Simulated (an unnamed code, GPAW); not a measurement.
# Polarisability and absorbance of two-dimensional HfBr (model structure), part 2 of 2

A sheet has no bulk dielectric constant, so the results for HfBr (model structure) are given per area. The cell was made here by substitution or stacking, whether or not such a phase is known. The cell is first relaxed with the unnamed code.

GPAW 26.7.0; DFT, RPBE, plane-wave PAW (GPAW data sets), scalar-relativistic, RPA, optical limit.

So far: The structure; Relaxation.

## 3. Ground state

The self-consistent density comes first; it also tells whether there is a gap, which decides the occupations and the need for a Drude term.

This step: DFT, RPBE, plane-wave PAW (GPAW data sets), scalar-relativistic, ground state (GPAW 26.7.0).

The cell differs from the one that the last finished run ended in (c 36.483 → 22.341 Å).

Input file gs.py:

```python
from ase import Atoms
from ase.dft.bandgap import bandgap
from gpaw import GPAW, PW, FermiDirac

atoms = Atoms(['Hf', 'Hf', 'Br', 'Br'],
              cell=[[3.449325697709, 0.000000002864, 0.000000000000],
                    [-1.724662851335, 2.987203678710, 0.000000000000],
                    [0.000000000000, 0.000000000000, 22.341300550000]],
              scaled_positions=[[1.000000000000, 1.000000000000, 0.553867291400],
                                [0.333333333333, 0.666666666667, 0.446132708600],
                                [1.000000000000, 1.000000000000, 0.357491750400],
                                [0.333333333333, 0.666666666667, 0.642508249600]],
              pbc=[True, True, False])
atoms.calc = GPAW(mode=PW(400), xc='RPBE', kpts={'size': (8, 8, 1), 'gamma': True},
                  occupations=FermiDirac(0.05), maxiter=150, txt='gs.txt')
print('energy (eV)', atoms.get_potential_energy())
print('Fermi level (eV)', atoms.calc.get_fermi_level())
print('valence electrons', atoms.calc.get_number_of_electrons())
print('gap (eV)', bandgap(atoms.calc, output=None)[0])
print('direct gap (eV)', bandgap(atoms.calc, direct=True, output=None)[0])
atoms.calc.write('gs.gpw')
```

Command:

```console
$ OMP_NUM_THREADS=1 python gs.py
```

Numbers of over 12 decimals in the logs are rounded to 6 here.

The program printed:

```text
__  _  _
 | _ |_)|_||  |
 |__||  | ||/\| - 26.7.0

Versions:
  Python: 3.12.14
  ASE:    3.29.0
  Numpy:  2.5.5
  Scipy:  1.18.1
  Libxc:  7.0.0

Input parameters:
  mode=PW(ecut=400.0),
  kpts=MonkhorstPack(size=(8, 8, 1), gamma=True),
  maxiter=150,
  occupations=Occupations(name='fermi-dirac', width=0.05, fixmagmom=False),
  xc=XC(name='RPBE')

Diagonalizing LCAO Hamiltonian
Converting LCAO to pw mode

       Br

            Hf

       Hf

            Br

Atoms  # Å, Bohr magnetons
|   | symbol |         x |        y |         z |    initial magnetic moments |
| 0 |     Hf |  1.724663 | 2.987204 | 12.374116 | ( 0.0000,  0.0000,  0.0000) |
| 1 |     Hf | -0.000000 | 1.991469 |  9.967185 | ( 0.0000,  0.0000,  0.0000) |
| 2 |     Br |  1.724663 | 2.987204 |  7.986831 | ( 0.0000,  0.0000,  0.0000) |
| 3 |     Br | -0.000000 | 1.991469 | 14.354470 | ( 0.0000,  0.0000,  0.0000) |

Unit cell  # Å
| periodic |         x |        y |         z |   lengths |     angles |
|      yes |  3.449326 | 0.000000 |  0.000000 |  3.449326 |  90.000000 |
|      yes | -1.724663 | 2.987204 |  0.000000 |  3.449326 |  90.000000 |
|       no |  0.000000 | 0.000000 | 22.341301 | 22.341301 | 120.000000 |

Number of symmetries: 6
Symmetry operations  # r_c * U_cc + t_c -> r_c
|   | kind |            matrix            |
| 0 |  σ   |  1, 1, 0,  0,-1, 0,  0, 0, 1 |
| 1 |  E   |  1, 0, 0,  0, 1, 0,  0, 0, 1 |
| 2 |  C3  |  0, 1, 0, -1,-1, 0,  0, 0, 1 |
| 3 |  σ   |  0,-1, 0, -1, 0, 0,  0, 0, 1 |
| 4 |  σ   | -1, 0, 0,  1, 1, 0,  0, 0, 1 |
| 5 |  C3  | -1,-1, 0,  1, 0, 0,  0, 0, 1 |

BZ-sampling:
  Number of BZ points: 64
  Number of IBZ points: 10

  Monkhorst-Pack size: [8, 8, 1]
  Monkhorst-Pack shift: [0.0625, 0.0625, 0.0]

K-points  # in reciprocal-cell coordinates
|   |                                coordinates |     weight |
| 0 | (  0.00000000,   0.00000000,   0.00000000) | 0.01562500 |
| 1 | (  0.12500000,   0.00000000,   0.00000000) | 0.09375000 |
| 2 | (  0.25000000,  -0.12500000,   0.00000000) | 0.09375000 |
| 3 | (  0.25000000,   0.00000000,   0.00000000) | 0.09375000 |
| 4 | (  0.37500000,  -0.12500000,   0.00000000) | 0.18750000 |
| 5 | (  0.37500000,   0.00000000,   0.00000000) | 0.09375000 |
| 6 | (  0.37500000,   0.37500000,   0.00000000) | 0.09375000 |
| 7 | (  0.50000000,   0.25000000,   0.00000000) | 0.09375000 |
| 8 | (  0.50000000,   0.37500000,   0.00000000) | 0.18750000 |
| 9 | (  0.50000000,   0.50000000,   0.00000000) | 0.04687500 |

Plane wave coefficients: 4225
Cutoff: 400.0 eV

Spin-components: 1 (collinear spins)
Bands:           27
Projectors:      22
Spin-degeneracy: 2
Datatype:        complex128

Parallelization:
  kpt:    1
  domain: 1
  band:   1

Density:
  Valence electrons: 38.0
  Components: 1
  Grid points: [ 16  16 105]
  Charge: 0.0  # |e|

Potential:
  Grid points: [ 16  16 105]

species:
  Hf:
    name:    Hafnium
    id:
    Z:       72.0
    valence: 12
    core:    60
    charge:  0.0  # [|e|]
    compensation charges:
      type: gauss
      rc: 0.41  # [Å]
      lmax: 2
    cutoffs:
      filter: 2.36  # [Å]
      core: 4.02  # [Å]
    projectors
    | kind |    occ | energy [eV] | rcut [Å] |
    |   5s |  2.000 |     -66.835 |    1.397 |
    |   6s |  2.000 |      -5.043 |    1.397 |
    |   5p |  6.000 |     -35.601 |    1.307 |
    |   6p |  0.000 |      -1.407 |    1.307 |
    |   5d |  2.000 |      -2.651 |    1.334 |
    |    d |        |      24.560 |    1.334 |

    Using partial waves for Hf as LCAO basis

  Br:
    name:    Bromine
    id:
    Z:       35.0
    valence: 7
    core:    28
    charge:  0.0  # [|e|]
    compensation charges:
      type: gauss
      rc: 0.35  # [Å]
      lmax: 2
    cutoffs:
      filter: 1.98  # [Å]
      core: 2.38  # [Å]
    projectors
    | kind |    occ | energy [eV] | rcut [Å] |
    |   4s |  2.000 |     -20.068 |    1.111 |
    |   4p |  5.000 |      -7.830 |    1.111 |
    |    s |        |       7.144 |    1.111 |
    |    p |        |      19.381 |    1.111 |
    |    d |        |       0.000 |    1.111 |

    Using partial waves for Br as LCAO basis

Reference energy: -961615.378708  # eV

eigensolver:
  PPCG
  Converge bands: occupied
  niter=2

density mixing:
  MSR1-Mixer
  Pratt-step length: 0.05
  Maximum mixing coefficient: 0.75
  Old densities: 10
  SVD Regularization: 0.005
  Good broyden scale: 1.0
  Trust region scale: 1.0
  Backstep threshold: 4.0
  History deletion threshold: 6.0
  Fourier metric: weight=20.0, sigma=0.015

occupation numbers:
  Fermi-Dirac:
    width: 0.0500  # eV

poisson solver:
  ecut: 3200.0  # eV

xc functional:
  name: RPBE with 2 nearest neighbor stencil

convergence criteria:
- Maximum [total energy] change in last 3 cyles: 0.0005 eV / valence electron
- Maximum integral of absolute [dens]ity change: 0.0001 electrons / valence electron
- Maximum integral of absolute [eigenst]ate change: 4e-08 eV^2 / valence electron
maximum number of iterations: 150

SCF iterations
|iter     |      energy | eigst |  dens |
|iter:   1||  -21.165387 | -0.20 |       |
|iter:   2||  -20.866524 | -2.06 | -1.21 |
|iter:   3||  -20.364261 | -1.05 | -1.26 |
|iter:   4||  -20.290445 | -1.77 | -1.61 |
|iter:   5||  -20.298241 | -3.13 | -2.06 |
|iter:   6||  -20.347343 | -2.45 | -2.28 |
|iter:   7||  -20.296648 | -2.71 | -1.89 |
|iter:   8||  -20.296749 | -4.27 | -3.09 |
|iter:   9||  -20.296767c| -5.07 | -3.50 |
|iter:  10||  -20.296761c| -5.54 | -3.76 |
|iter:  11||  -20.296760c| -6.03 | -4.19c|
|iter:  12||  -20.296760c| -6.49 | -4.74c|
|iter:  13||  -20.296760c| -6.94 | -5.51c|
|iter:  14||  -20.296760c| -7.38 | -6.05c|
|iter:  15||  -20.296760c| -7.64c| -6.45c|

Converged in 15 steps
Energy contributions relative to reference atoms: (reference = -961615.378708)

Energy contributions:
  Kinetic:          17.911211
  Coulomb:         -18.546316
  Zero:             -1.072977
  External:          0.000000
  Xc:              -18.576050
  Entropy:          -0.025255
  Spinorbit:         0.000000
  ----------------------------
  Free energy:     -20.309388
  Extrapolated:    -20.296760

dipole moment: (-18.190023, -19.788525, -0.000219)  # |e|*Ang

Fermi level: 1.016
Eigenvalues  # (at kpt = [0.000, 0.000, 0.000])
| band index |      eig [eV] | occ [0-2] |
|          0 |       -61.524 |     2.000 |
|        ... |               |           |
|         10 |        -5.906 |     2.000 |
|         11 |        -5.163 |     2.000 |
|         12 |        -2.135 |     2.000 |
|         13 |        -1.904 |     2.000 |
|         14 |        -1.904 |     2.000 |
|         15 |        -1.837 |     2.000 |
|         16 |        -1.837 |     2.000 |
|         17 |        -0.845 |     2.000 |
|         18 |         1.795 |     0.000 |
|         19 |         1.795 |     0.000 |
|         20 |         2.110 |     0.000 |
|         21 |         2.112 |     0.000 |
|         22 |         2.112 |     0.000 |
|         23 |         3.861 |     0.000 |
|         24 |         4.074 |     0.000 |
|         25 |         4.074 |     0.000 |
|         26 |         4.556 |     0.000 |

No gap
No difference between direct/indirect transitions
vacuum-level: 4.863  # V

--- standard output ---
energy (eV) -20.296760
Fermi level (eV) 1.015705
valence electrons 38.0
gap (eV) 0.0
direct gap (eV) 0.0
```

Read-outs, printed or worked out from the files:

| Property | Result |
| --- | --- |
| energy | -20.30 eV |
| Fermi energy | 1.016 eV |
| electrons | 38 |

There are states at the Fermi level within the smearing, so the occupations stay smeared and the carriers get a Drude term.

## 4. Bands for the response

At the fixed density, many empty bands are solved on the mesh of the response, since the spectrum sums over them.

This step: DFT, RPBE, plane-wave PAW (GPAW data sets), scalar-relativistic, bands at fixed density (GPAW 26.7.0).

Input file nscf.py:

```python
from ase.dft.bandgap import bandgap
from gpaw import GPAW, FermiDirac

calc = GPAW('gs.gpw').fixed_density(kpts={'size': (30, 30, 1), 'gamma': True}, nbands=67, convergence={'bands': 61},
                                    occupations=FermiDirac(0.05), txt='nscf.txt')
print('gap (eV)', bandgap(calc, output=None)[0])
print('direct gap (eV)', bandgap(calc, direct=True, output=None)[0])
print('top band over the Fermi level (eV)', min(calc.get_eigenvalues(kpt=k)[60] for k in range(len(calc.get_ibz_k_points()))) - calc.get_fermi_level())
calc.write('full.gpw', mode='all')
```

Command:

```console
$ OMP_NUM_THREADS=1 python nscf.py
```

The program printed:

```text
Diagonalizing LCAO Hamiltonian
Converting LCAO to pw mode
convergence criteria:
- Maximum integral of absolute [eigenst]ate change: 4e-08 eV^2 / valence electron
maximum number of iterations: 150

SCF iterations
|iter     |      energy | eigst |  dens |
|iter:   1||             | +3.19 |       |
|iter:   2||             | +2.03 |       |
|iter:   3||             | +1.00 |       |
|iter:   4||             | -0.08 |       |
|iter:   5||             | -0.88 |       |
|iter:   6||             | -1.66 |       |
|iter:   7||             | -2.32 |       |
|iter:   8||             | -3.04 |       |
|iter:   9||             | -3.65 |       |
|iter:  10||             | -4.32 |       |
|iter:  11||             | -4.91 |       |
|iter:  12||             | -5.56 |       |
|iter:  13||             | -6.10 |       |
|iter:  14||             | -6.65 |       |
|iter:  15||             | -7.09 |       |
|iter:  16||             | -7.43c|       |
SCF steps: 16
  __  _  _
 | _ |_)|_||  |
 |__||  | ||/\| - 26.7.0

Versions:
  Python: 3.12.14
  ASE:    3.29.0
  Numpy:  2.5.5
  Scipy:  1.18.1
  Libxc:  7.0.0

Input parameters:
  mode=PW(ecut=400.0),
  convergence={'bands': 61},
  gpts=array([ 16,  16, 105]),
  kpts=MonkhorstPack(size=(30, 30, 1), gamma=True),
  maxiter=150,
  nbands=67,
  occupations=Occupations(name='fermi-dirac', width=0.05, fixmagmom=False),
  parallel={},
  xc=XC(name='RPBE')

--- standard output ---
gap (eV) 0.0
direct gap (eV) 0.0
top band over the Fermi level (eV) 16.264304
```

## 5. Dielectric function, RPA

Transitions between filled and empty bands, summed over the zone, give the optical response, so mesh, band count and broadening shape it.

The induced potential is part of this response.

This step: DFT, RPBE, plane-wave PAW (GPAW data sets), scalar-relativistic, RPA, optical limit (GPAW 26.7.0).

Input file df.py:

```python
from gpaw.response.df import DielectricFunction

df = DielectricFunction('full.gpw', frequencies={'type': 'nonlinear', 'domega0': 0.03, 'omega2': 8},
                        ecut=30,
                        eta=0.2,
                        nbands=61,
                        truncation='2D',
                        rate=0.1,
                        txt='df.txt')
for direction in ['x', 'z']:
    df.get_polarizability(xc='RPA', direction=direction, filename=f'df_{direction}.csv')
```

Command:

```console
$ OMP_NUM_THREADS=1 python df.py
```

The program printed:

```text
Using integrator: PointIntegrator
NonLinearFrequencyDescriptor(from 0.000 to 82.780 eV, 523 points)
Nonperiodic BCs:  [False False  True]
Using integrator: PointIntegrator
NonLinearFrequencyDescriptor(from 0.000 to 82.780 eV, 523 points)
Nonperiodic BCs:  [False False  True]
Using integrator: PointIntegrator

Calculating chi0 body with:
    Ground state adapter containing:
    Number of spins: 1
    Number of kpoints: 900
    Number of irreducible kpoints: 91
    Number of completely occupied states: 18
    Number of partially occupied states: 20

    Linear response parametrization:
    q_c: [0.0, 0.0, 0.0]
    Number of frequency points: 523
    Planewave cutoff: 30.0
    Number of bands: 61
    Number of planewaves: 97
    Broadening (eta): 0.2

Integrating chi0 body.

Symmetries of q_c:
    Direct symmetries (Uq -> q): 6
    Indirect symmetries (TUq -> q): 6
In total 12 allowed symmetries.

91 groups of equivalent kpoints. 89.888889% reduction.

Integral kind: spectral function

Calculating chi0 optical extensions with:
    Ground state adapter containing:
    Number of spins: 1
    Number of kpoints: 900
    Number of irreducible kpoints: 91
    Number of completely occupied states: 18
    Number of partially occupied states: 20

    Linear response parametrization:
    Number of frequency points: 523
    Planewave cutoff: 30.0
    Number of bands: 61
    Number of planewaves: 97
    Broadening (eta): 0.2
Integrating chi0 head and wings.

Symmetries of q_c:
    Direct symmetries (Uq -> q): 6
    Indirect symmetries (TUq -> q): 6
In total 12 allowed symmetries.

91 groups of equivalent kpoints. 89.888889% reduction.

Integral kind: spectral function wings

Calculating drude chi0 with:
    Number of frequency points:523
    Plasma frequency decay rate: 0.1 eV

    Ground state adapter containing:
    Number of spins: 1
    Number of kpoints: 900
    Number of irreducible kpoints: 91
    Number of completely occupied states: 18
    Number of partially occupied states: 20

Symmetries of q_c:
    Direct symmetries (Uq -> q): 6
    Indirect symmetries (TUq -> q): 6
In total 12 allowed symmetries.

91 groups of equivalent kpoints. 89.888889% reduction.

Integral kind: intraband
Plasma frequency:
[[1.69-0.j 0.  -0.j 0.  +0.j]
 [0.  -0.j 1.69-0.j 0.  -0.j]
 [0.  +0.j 0.  -0.j 0.01+0.j]]
```

This step gave:

| Quantity | Value |
| --- | --- |
| strongest absorbance peak | 6.952 eV |
| peak absorbance | 15.61 % |

Some rows of df_x.csv (energy; Re and Im without local fields; Re and Im with them):

```text
0.000000, 523.821449, -0.000000, 523.496188, -0.000000
0.460735, -9.294949, 14.274490, -9.655902, 14.281685
0.943989, 5.141528, 9.002795, 4.745403, 8.905166
1.451455, 3.230529, 7.815283, 2.971817, 7.670474
1.984998, 0.540653, 8.920515, 0.434930, 8.874072
2.546682, -0.125975, 4.284554, -0.514529, 4.410488
3.138794, 1.571831, 2.839382, 1.153643, 2.696474
3.763875, 2.356885, 3.111857, 1.973137, 2.892090
4.424758, 2.813044, 4.741764, 2.615552, 3.865095
5.124608, 0.758291, 3.334476, 0.378449, 3.631833
5.866977, 1.458960, 3.627699, 1.178840, 3.583488
6.655862, 1.129288, 4.207975, 0.636612, 3.999285
7.495775, -0.111128, 3.791678, -0.616232, 3.211230
8.391833, -0.546971, 3.046967, -0.790966, 2.428003
9.349861, -0.709741, 2.574291, -0.647011, 2.119086
10.376517, -1.037517, 2.791332, -0.714476, 2.288184
11.479449, -0.886675, 1.942510, -0.829688, 1.464634
12.667487, -1.425512, 1.913152, -0.842491, 1.566352
13.950874, -1.374843, 1.296854, -0.879317, 1.186924
15.341572, -1.216402, 0.832030, -0.874277, 0.848666
```

The absorbance of the free sheet, E ∥ x has structure finer than the step of the table below, so its rows give means over 0.5 eV, whole bins alone (the curve runs from 0.305 to 16.2 eV). Peaks (eV: height): 1.91: 10.2, 4.79: 13.2, 6.93: 15.6, 10.38: 13.1, 12.59: 11.2.

Table of absorbance of the free sheet, E ∥ x by photon energy; means over each step:

```tsv
photon energy (eV)	absorbance of the free sheet, E ∥ x (%)
1.0	5.45
1.5	7.09
2.0	9.47
2.5	6.91
3.0	5.24
3.5	6.01
4.0	7.29
4.5	10.7
5.0	11.7
5.5	10.2
6.0	12.3
6.5	13.7
7.0	15.2
7.5	13.3
8.0	12.6
8.5	11.4
9.0	11.1
9.5	10.9
10.0	12.3
10.5	12.7
11.0	11.2
11.5	9.92
12.0	10.6
12.5	11.0
13.0	10.6
13.5	9.65
14.0	9.56
14.5	9.48
15.0	7.96
15.5	7.74
```

The Im polarisability per area has structure finer than the step of the table below, so its rows give means over 0.5 eV, whole bins alone (the curve runs from 0.305 to 16.2 eV). Peaks (eV: height): E ∥ x 1.11: 9.66, 1.88: 9.44, 4.75: 5.02.

Im polarisability per area against photon energy; means over each step:

```tsv
photon energy (eV)	E ∥ x (Å)	E ∥ z (Å)
1.0	9.00	0.00170
1.5	8.02	0.00321
2.0	8.31	0.00578
2.5	4.72	0.00783
3.0	2.90	0.0108
3.5	2.87	0.0189
4.0	3.09	0.0220
4.5	4.19	0.0307
5.0	4.19	0.0496
5.5	3.25	0.0543
6.0	3.67	0.0474
6.5	3.85	0.0577
7.0	4.04	0.0683
7.5	3.25	0.0803
8.0	2.86	0.0739
8.5	2.38	0.0875
9.0	2.19	0.127
9.5	2.03	0.168
10.0	2.20	0.221
10.5	2.19	0.242
11.0	1.82	0.256
11.5	1.51	0.238
12.0	1.56	0.246
12.5	1.57	0.244
13.0	1.43	0.265
13.5	1.25	0.299
14.0	1.19	0.372
14.5	1.14	0.442
15.0	0.909	0.529
15.5	0.852	0.536
```

Re polarisability per area against photon energy:

```tsv
photon energy (eV)	E ∥ x (Å)	E ∥ z (Å)
0.5	-6.98	0.587
1.0	4.72	0.590
1.5	3.16	0.594
2.0	0.282	0.598
2.5	-0.584	0.603
3.0	0.695	0.613
3.5	1.68	0.618
4.0	2.18	0.627
4.5	2.57	0.641
5.0	0.335	0.638
5.5	0.945	0.639
6.0	1.03	0.652
6.5	0.715	0.664
7.0	-0.277	0.682
7.5	-0.616	0.686
8.0	-0.897	0.701
8.5	-0.758	0.744
9.0	-0.604	0.776
9.5	-0.615	0.787
10.0	-0.468	0.775
10.5	-0.858	0.766
11.0	-0.965	0.725
11.5	-0.813	0.751
12.0	-0.753	0.753
12.5	-0.782	0.792
13.0	-0.992	0.831
13.5	-0.891	0.884
14.0	-0.878	0.926
14.5	-0.965	0.943
15.0	-0.983	0.930
15.5	-0.866	0.913
16.0	-0.913	0.991
```

## 6. Summary of results

```yaml
strongest_absorbance_peak: 6.95 eV
peak_absorbance: 15.6 %
```

In words: At this level (RPBE, RPA) the HfBr sheet is metallic or nearly so and absorbs 8.2 % of green light at normal incidence. In the base run the highest peak of the absorbance, the carriers’ rise at the lowest energies apart, is 15.6 % of normally incident light, at 6.95 eV (E ∥ x, up to 16 eV). The carriers' damping of 0.1 eV is typed, not computed; it shapes the response at the lowest energies. The run has no spin polarisation; magnetic order or correlation, untested here, could change the spectrum. Spin-orbit coupling is left out although heavy atoms are present. The sum runs over mesh points, so small or evenly spaced maxima can still be ripples of the mesh. The curves end at 16 eV, about where the summed bands run out. GPAW gives the polarisability directly, with the Coulomb interaction cut off across the sheet. In this version of GPAW the matrix elements of the optical limit are incomplete, which can lower ε − 1 by up to a tenth where first-row anions or d states rule, and shift it by more in d metals. GPAW's carrier term has the form −ωp²/(ω + i·rate)², which damps like twice the rate and fails at low energy, so the curves leave the lowest energies out.

[Machine, clock and banner lines and Python warnings are left out of the logs.]

[Logs are printed without paths, hosts, clocks, repeated set-up lines and the standing remarks that a program may print on its own settings, such as how far it seeks lower states.]

[Hosts, paths, dates, database ids (printed as entryN), source tags and the programs' standing remarks are cut or masked in the printed files.]
